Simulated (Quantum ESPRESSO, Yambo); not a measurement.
Two runs on CaO (Lime).

The structure is cubic, space group Fm-3m (No. 225). The conventional cell has a = 4.813 Å, b = 4.813 Å, c = 4.813 Å, α = 90.00°, β = 90.00°, γ = 90.00°. Nearest to Ca lie 6 O at 2.41 Å. O has 6 Ca at 2.41 Å nearest. Farther neighbours and most contacts between anions are not listed.

```xyz
2
Lattice="0.0000 2.4065 2.4065 2.4065 0.0000 2.4065 2.4065 2.4065 0.0000" Properties=species:S:1:pos:R:3 pbc="T T T"
Ca    0.0000    0.0000    0.0000
O     2.4065    2.4065    2.4065
```

The cell and positions come from the Crystallography Open Database and are kept as given unless a step says otherwise.

The first (Yambo, G0W0 on PBE, norm-conserving files, 6×6×6 mesh, 142 bands, screening to 231.3 eV, Godby-Needs plasmon pole) moved the gap on the mesh from 3.66 eV to 5.81 eV.

Question: What gap does the second give (Yambo, one-shot COHSEX on PBE, norm-conserving files, 6×6×6 mesh, 142 bands, screening to 231.3 eV, static)?

7.63 eV, that is +1.81 eV from the first. The static limit lacks the factor Z and usually overshoots.

In the one-shot COHSEX run levels were corrected at 2 k points alone, so a gap called «on the mesh» is the least over those, and an edge elsewhere would be missed.

Wall times in the study that this comes from, which may hold more runs than are used here (PBE, CaO, 2 atoms, cutoff 72 Ry), all on 4 MPI ranks of Arm Neoverse V2, shared host:

| program | run | k-mesh | bands | wall time |
| --- | --- | --- | --- | --- |
| Quantum ESPRESSO's pw.x | SCF | 8×8×8 | – | 3.9 s |
| Quantum ESPRESSO's pw.x | states at fixed density | 6×6×6 | 336 | 37 s |

Each time is that of one step. Some steps read the files of earlier runs, which need not all be listed here.

[Paths, hosts, dates, memory and timing lines, banners, echoed tables and standing remarks are left out of the program output.]

[Logs are printed without paths, hosts, clocks, repeated set-up lines and the standing remarks that a program may print on its own settings, such as how far it seeks lower states.]

[Runs of the session that timed out or met a known fault of the program may be left out.]

[Hosts, paths, dates, database ids (printed as entryN), source tags and the programs' standing remarks are cut or masked in the printed files.]

[This study's Quantum ESPRESSO runs used version 7.5.]
